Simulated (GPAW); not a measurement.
## Cost against accuracy in the optics of ZnO (zincite)

Settings are changed, step by step, from a base run on ZnO (zincite).

Program: GPAW 26.7.0. Level of theory: DFT, PBE, plane-wave PAW (GPAW data sets), scalar-relativistic, RPA, optical limit. Results are calculated unless marked as measured.

**1. The structure**

It takes space group P6_3mc (No. 186, hexagonal). The conventional cell has a = 3.249 Å, b = 3.249 Å, c = 5.206 Å, α = 90.00°, β = 90.00°, γ = 120.00°. Nearest to Zn lie 4 O at 1.97 to 1.98 Å. Nearest to O lie 4 Zn at 1.97 to 1.98 Å. Farther neighbours and most contacts between anions are not listed.

**2. Ground state**

First the ground state: is it a metal or has it a gap?

This step: DFT, PBE, plane-wave PAW (GPAW data sets), scalar-relativistic, ground state (GPAW 26.7.0).

The input, gs.py:

```python
from ase import Atoms
from ase.dft.bandgap import bandgap
from gpaw import GPAW, PW, FermiDirac

atoms = Atoms(['Zn', 'Zn', 'O', 'O'],
              cell=[[3.249308000000, 0.000000000000, 0.000000000000],
                    [-1.624654000000, 2.813983272700, 0.000000000000],
                    [0.000000000000, 0.000000000000, 5.205709000000]],
              scaled_positions=[[0.666666666700, 0.333333333300, 0.000000000000],
                                [0.333333333300, 0.666666666700, 0.500000000000],
                                [0.333333333300, 0.666666666700, 0.879010000000],
                                [0.666666666700, 0.333333333300, 0.379010000000]],
              pbc=[True, True, True])
atoms.calc = GPAW(mode=PW(550), xc='PBE', kpts={'size': (9, 9, 5), 'gamma': True},
                  occupations=FermiDirac(0.05), maxiter=150, txt='gs.txt')
print('energy (eV)', atoms.get_potential_energy())
print('Fermi level (eV)', atoms.calc.get_fermi_level())
print('valence electrons', atoms.calc.get_number_of_electrons())
print('gap (eV)', bandgap(atoms.calc, output=None)[0])
print('direct gap (eV)', bandgap(atoms.calc, direct=True, output=None)[0])
atoms.calc.write('gs.gpw')
```

Launch:

```bash
OMP_NUM_THREADS=1 python gs.py
```

Numbers of over 12 decimals in the logs are rounded to 6 here.

What it wrote:

```text
__  _  _
 | _ |_)|_||  |
 |__||  | ||/\| - 26.7.0

Versions:
  Python: 3.12.14
  ASE:    3.29.0
  Numpy:  2.5.5
  Scipy:  1.18.1
  Libxc:  7.0.0

Input parameters:
  mode=PW(ecut=550.0),
  kpts=MonkhorstPack(size=(9, 9, 5), gamma=True),
  maxiter=150,
  occupations=Occupations(name='fermi-dirac', width=0.05, fixmagmom=False),
  xc=XC(name='PBE')

Diagonalizing LCAO Hamiltonian
Converting LCAO to pw mode

        O

[...]
|         10 |        -0.364 |     2.000 |
|         11 |        -0.364 |     2.000 |
[...]
|         24 |        18.040 |     0.000 |
|         25 |        18.040 |     0.000 |

Gap: 0.784 eV
Transition (v -> c):
  (s=0, k=0, n=17, [0.00, 0.00, 0.00]) -> (s=0, k=0, n=18, [0.00, 0.00, 0.00])
No difference between direct/indirect transitions

--- standard output ---
energy (eV) -18.093479
Fermi level (eV) 4.351740
valence electrons 36.0
gap (eV) 0.783747
direct gap (eV) 0.783747
[key lines of the parts left out:]
Converged in 10 steps
Free energy:     -18.093481
dipole moment: (-0.000000, 0.000001, -8.242907)  # |e|*Ang
```

The job ended after 35 s (1 thread of Arm Neoverse V2, shared host; peak memory 0.18 GiB).

Numbers from this step:

| Item | Value |
| --- | --- |
| energy | -18.09 eV |
| Fermi energy | 4.352 eV |
| gap on the k-mesh | 0.7837 eV |
| direct gap on the mesh | 0.7837 eV |
| electrons | 36 |

There is a gap, 0.78 eV on this mesh (points off the mesh can give less), so no carriers' term is needed.

**3. Bands for the response**

At the fixed density, many empty bands are solved on the mesh of the response, since the spectrum sums over them.

This step: DFT, PBE, plane-wave PAW (GPAW data sets), scalar-relativistic, bands at fixed density (GPAW 26.7.0).

The input, nscf.py:

```python
from ase.dft.bandgap import bandgap
from gpaw import GPAW, FermiDirac

calc = GPAW('gs.gpw').fixed_density(kpts={'size': (12, 12, 7), 'gamma': True}, nbands=52, convergence={'bands': 46},
                                    occupations=FermiDirac(0.001), txt='nscf.txt')
print('gap (eV)', bandgap(calc, output=None)[0])
print('direct gap (eV)', bandgap(calc, direct=True, output=None)[0])
print('top band over the Fermi level (eV)', min(calc.get_eigenvalues(kpt=k)[45] for k in range(len(calc.get_ibz_k_points()))) - calc.get_fermi_level())
calc.write('full.gpw', mode='all')
```

Launch:

```bash
OMP_NUM_THREADS=1 python nscf.py
```

What it wrote:

```text
Diagonalizing LCAO Hamiltonian
Converting LCAO to pw mode
convergence criteria:
- Maximum integral of absolute [eigenst]ate change: 4e-08 eV^2 / valence electron
maximum number of iterations: 150

SCF iterations
|iter     |      energy | eigst |  dens |
|iter:   1||             | +3.72 |       |
|iter:   2||             | +2.60 |       |
|iter:   3||             | +1.96 |       |
[...]
|iter:  15||             | -6.63 |       |
|iter:  16||             | -7.25 |       |
|iter:  17||             | -7.89c|       |
SCF steps: 17
  __  _  _
 | _ |_)|_||  |
 |__||  | ||/\| - 26.7.0

Versions:
  Python: 3.12.14
  ASE:    3.29.0
  Numpy:  2.5.5
  Scipy:  1.18.1
  Libxc:  7.0.0

Input parameters:
  mode=PW(ecut=550.0),
  convergence={'bands': 46},
  gpts=array([18, 18, 30]),
  kpts=MonkhorstPack(size=(12, 12, 7), gamma=True),
  maxiter=150,
  nbands=52,
  occupations=Occupations(name='fermi-dirac', width=0.001, fixmagmom=False),
  parallel={},
  xc=XC(name='PBE')

--- standard output ---
gap (eV) 0.783747
direct gap (eV) 0.783747
top band over the Fermi level (eV) 33.418949
```

The job ended after 3.6 min (1 thread; peak memory 0.32 GiB).

**4. Dielectric function, RPA**

Local fields let the induced charge screen the field inside the cell, which as a rule lowers ε, most along directions where the density is uneven.

This step: DFT, PBE, plane-wave PAW (GPAW data sets), scalar-relativistic, RPA, optical limit (GPAW 26.7.0).

The input, df.py:

```python
from gpaw.response.df import DielectricFunction

df = DielectricFunction('full.gpw', frequencies={'type': 'nonlinear', 'domega0': 0.03, 'omega2': 8},
                        ecut=70,
                        eta=0.12,
                        nbands=46,
                        txt='df.txt')
for direction in ['x', 'z']:
    df.get_dielectric_function(xc='RPA', direction=direction, filename=f'df_{direction}.csv')
```

Launch:

```bash
OMP_NUM_THREADS=1 python df.py
```

What it wrote:

```text
Using integrator: PointIntegrator
NonLinearFrequencyDescriptor(from 0.000 to 57.067 eV, 482 points)
Nonperiodic BCs:  [False False False]
Using integrator: PointIntegrator
NonLinearFrequencyDescriptor(from 0.000 to 57.067 eV, 482 points)
Nonperiodic BCs:  [False False False]

Calculating chi0 body with:
    Ground state adapter containing:
    Number of spins: 1
    Number of kpoints: 1008
    Number of irreducible kpoints: 112
    Number of completely occupied states: 18
    Number of partially occupied states: 18

    Linear response parametrization:
    q_c: [0.0, 0.0, 0.0]
[...]
Calculating chi0 optical extensions with:
    Ground state adapter containing:
    Number of spins: 1
    Number of kpoints: 1008
    Number of irreducible kpoints: 112
    Number of completely occupied states: 18
    Number of partially occupied states: 18

    Linear response parametrization:
    Number of frequency points: 482
    Planewave cutoff: 70.0
    Number of bands: 46
    Number of planewaves: 67
    Broadening (eta): 0.12
Integrating chi0 head and wings.

Symmetries of q_c:
    Direct symmetries (Uq -> q): 6
    Indirect symmetries (TUq -> q): 6
In total 12 allowed symmetries.

112 groups of equivalent kpoints. 88.888889% reduction.

Integral kind: spectral function wings
```

The job ended after 28 s (1 thread; peak memory 0.34 GiB).

Read-outs, printed or worked out from the files:

```
electronic dielectric constant ε∞, mean over x, y and z (by symmetry where fewer were run) : 5.33
```

The Im ε has structure finer than the step of the table below, so its rows give means over 0.5 eV, whole bins alone (the curve runs from 0 to 14.0 eV). Peaks (eV: height): E ∥ x 1.38: 2.43, 1.80: 2.47, 2.66: 2.28, 6.02: 2.69, 7.21: 2.79, 10.31: 4.16, 11.94: 3.29; E ∥ z 1.49: 2.85, 5.92: 3.29, 6.93: 3.47, 8.09: 2.76, 10.74: 3.43, 12.18: 4.13, 13.69: 4.00.

Sum at mesh points, not converged in k; values under the direct gap are tails of Lorentzian lines. Table of Im ε by photon energy; means over each step:

```
photon energy (eV)  E ∥ x  E ∥ z
               0.5  0.541  0.327
               1.0   1.12   1.09
               1.5   1.82   1.88
               2.0   1.54   1.58
               2.5   1.96   2.08
               3.0   1.15   1.24
               3.5   1.82   2.05
               4.0   1.33   1.40
               4.5   1.64   1.80
               5.0   1.72   1.75
               5.5   1.59   1.44
               6.0   2.52   2.65
               6.5   2.39   2.46
               7.0   2.69   3.09
               7.5   2.24   2.46
               8.0   2.11   2.34
               8.5   1.93   2.23
               9.0   2.18   2.42
               9.5   2.70   2.34
              10.0   3.58   2.04
              10.5   3.89   2.87
              11.0   3.69   3.00
              11.5   2.98   2.98
              12.0   3.17   3.64
              12.5   2.96   3.87
              13.0   2.89   3.66
              13.5   2.85   3.52
```

**5. Scissors of 2 eV**

A scissors shift moves all empty bands up rigidly, as a cheap stand-in for the quasiparticle correction.

Changes to df.py since step 4:

```diff
@@ -6,2 +6,3 @@
                         nbands=46,
+                        eshift=2,
                         txt='df.txt')
```

Launch:

```bash
OMP_NUM_THREADS=1 python df.py
```

What it wrote:

```text
Using integrator: PointIntegrator
NonLinearFrequencyDescriptor(from 0.000 to 57.067 eV, 482 points)
Nonperiodic BCs:  [False False False]
Using integrator: PointIntegrator
NonLinearFrequencyDescriptor(from 0.000 to 57.067 eV, 482 points)
Nonperiodic BCs:  [False False False]

Calculating chi0 body with:
    Ground state adapter containing:
    Number of spins: 1
    Number of kpoints: 1008
    Number of irreducible kpoints: 112
    Number of completely occupied states: 18
    Number of partially occupied states: 18

    Linear response parametrization:
    q_c: [0.0, 0.0, 0.0]
[...]
Calculating chi0 optical extensions with:
    Ground state adapter containing:
    Number of spins: 1
    Number of kpoints: 1008
    Number of irreducible kpoints: 112
    Number of completely occupied states: 18
    Number of partially occupied states: 18

    Linear response parametrization:
    Number of frequency points: 482
    Planewave cutoff: 70.0
    Number of bands: 46
    Number of planewaves: 67
    Broadening (eta): 0.12
Integrating chi0 head and wings.

Symmetries of q_c:
    Direct symmetries (Uq -> q): 6
    Indirect symmetries (TUq -> q): 6
In total 12 allowed symmetries.

112 groups of equivalent kpoints. 88.888889% reduction.

Integral kind: spectral function wings
```

It took 28 s on 1 thread; peak memory 0.34 GiB.

This step gave:

```
electronic dielectric constant ε∞, mean over x, y and z (by symmetry where fewer were run) : 3.851
main peak of Im epsilon, first axis                                                        : 12.33 eV
```

The Im ε, E ∥ x has structure finer than the step of the table below, so its rows give means over 0.25 eV, whole bins alone (the curve runs from 0 to 14.0 eV). Peaks (eV: height): base run 1.382: 2.43, 1.804: 2.47, 2.663: 2.28, 6.021: 2.69, 7.210: 2.79, 10.306: 4.16, 11.944: 3.29; scissors of 2 eV 2.780: 2.01, 3.385: 2.44, 3.807: 2.46, 4.654: 2.29, 8.026: 2.70, 9.153: 2.79, 12.342: 4.15.

The runs together, line E ∥ x. The Im ε, E ∥ x by photon energy; means over each step:

```
photon energy (eV)  base run  scissors of 2 eV
              0.25    0.0980           0.00482
              0.50     0.381           0.00991
              0.75      1.53            0.0156
              1.00     0.851            0.0223
              1.25      1.49            0.0307
              1.50      1.76            0.0423
              1.75      2.04            0.0597
              2.00      1.28            0.0903
              2.25      1.40             0.160
              2.50      2.09             0.427
              2.75      1.77              1.56
              3.00     0.911             0.890
              3.25      1.60              1.52
              3.50      1.93              1.78
              3.75      1.49              2.05
              4.00      1.27              1.31
              4.25      1.46              1.41
              4.50      1.65              2.11
              4.75      1.68              1.77
              5.00      1.75             0.924
              5.25      1.70              1.61
              5.50      1.48              1.93
              5.75      2.06              1.50
              6.00      2.64              1.28
              6.25      2.38              1.47
              6.50      2.35              1.66
              6.75      2.59              1.68
              7.00      2.73              1.76
              7.25      2.66              1.71
              7.50      2.19              1.49
              7.75      2.09              2.07
              8.00      2.21              2.65
              8.25      1.85              2.39
              8.50      1.99              2.36
              8.75      2.01              2.60
              9.00      2.17              2.73
              9.25      2.38              2.67
              9.50      2.67              2.20
              9.75      3.07              2.10
             10.00      3.57              2.21
             10.25      4.06              1.86
             10.50      3.84              1.99
             10.75      3.85              2.02
             11.00      3.72              2.18
             11.25      3.27              2.39
             11.50      2.91              2.68
             11.75      3.06              3.08
             12.00      3.22              3.59
             12.25      3.00              4.06
             12.50      2.93              3.86
             12.75      3.01              3.86
             13.00      2.90              3.73
             13.25      2.76              3.28
             13.50      2.81              2.93
             13.75      3.06              3.06
```

ε∞ goes from 5.33 to 3.85, at about the same cost with the bands' step included (this step alone took 28 s, against 28 s).

**6. Scissors of 3 eV**

The gap is opened by hand; the transitions move up and the static response falls.

Changes to df.py since step 5:

```diff
@@ -6,3 +6,3 @@
                         nbands=46,
-                        eshift=2,
+                        eshift=3,
                         txt='df.txt')
```

Launch:

```bash
OMP_NUM_THREADS=1 python df.py
```

What it wrote:

```text
Using integrator: PointIntegrator
NonLinearFrequencyDescriptor(from 0.000 to 57.067 eV, 482 points)
Nonperiodic BCs:  [False False False]
Using integrator: PointIntegrator
NonLinearFrequencyDescriptor(from 0.000 to 57.067 eV, 482 points)
Nonperiodic BCs:  [False False False]

Calculating chi0 body with:
    Ground state adapter containing:
    Number of spins: 1
    Number of kpoints: 1008
    Number of irreducible kpoints: 112
    Number of completely occupied states: 18
    Number of partially occupied states: 18

    Linear response parametrization:
    q_c: [0.0, 0.0, 0.0]
[...]
Calculating chi0 optical extensions with:
    Ground state adapter containing:
    Number of spins: 1
    Number of kpoints: 1008
    Number of irreducible kpoints: 112
    Number of completely occupied states: 18
    Number of partially occupied states: 18

    Linear response parametrization:
    Number of frequency points: 482
    Planewave cutoff: 70.0
    Number of bands: 46
    Number of planewaves: 67
    Broadening (eta): 0.12
Integrating chi0 head and wings.

Symmetries of q_c:
    Direct symmetries (Uq -> q): 6
    Indirect symmetries (TUq -> q): 6
In total 12 allowed symmetries.

112 groups of equivalent kpoints. 88.888889% reduction.

Integral kind: spectral function wings
```

Elapsed: 28 s, on 1 thread; peak memory 0.34 GiB.

Read-outs, printed or worked out from the files:

- electronic dielectric constant ε∞, mean over x, y and z (by symmetry where fewer were run): 3.519

The Im ε, E ∥ x has structure finer than the step of the table below, so its rows give means over 0.5 eV, whole bins alone (the curve runs from 0 to 14.0 eV). Peaks (eV: height): base run 1.38: 2.43, 1.80: 2.47, 2.66: 2.28, 6.02: 2.69, 7.21: 2.79, 10.31: 4.16, 11.94: 3.29; scissors of 3 eV 3.81: 1.93, 4.38: 2.42, 4.79: 2.47, 5.61: 2.28, 6.49: 2.00, 10.17: 2.80, 13.34: 4.14.

The runs together, line E ∥ x. Im ε, E ∥ x against photon energy; means over each step:

```
photon energy (eV)  base run  scissors of 3 eV
               0.5     0.541           0.00518
               1.0      1.12            0.0110
               1.5      1.82            0.0184
               2.0      1.54            0.0291
               2.5      1.96            0.0484
               3.0      1.15            0.0992
               3.5      1.82             0.598
               4.0      1.33              1.16
               4.5      1.64              1.84
               5.0      1.72              1.56
               5.5      1.59              1.97
               6.0      2.52              1.17
               6.5      2.39              1.83
               7.0      2.69              1.34
               7.5      2.24              1.65
               8.0      2.11              1.74
               8.5      1.93              1.61
               9.0      2.18              2.53
               9.5      2.70              2.41
              10.0      3.58              2.70
              10.5      3.89              2.26
              11.0      3.69              2.12
              11.5      2.98              1.95
              12.0      3.17              2.19
              12.5      2.96              2.71
              13.0      2.89              3.60
              13.5      2.85              3.91
```

ε∞ goes from 5.33 to 3.52, at about the same cost with the bands' step included (this step alone took 28 s, against 28 s).

[end of part 1 of 2]

[Machine, clock and banner lines and Python warnings are left out of the logs.]

[Logs are printed without paths, hosts, clocks, repeated set-up lines and the standing remarks that a program may print on its own settings, such as how far it seeks lower states.]

[Hosts, paths, dates, database ids (printed as entryN), source tags and the programs' standing remarks are cut or masked in the printed files.]
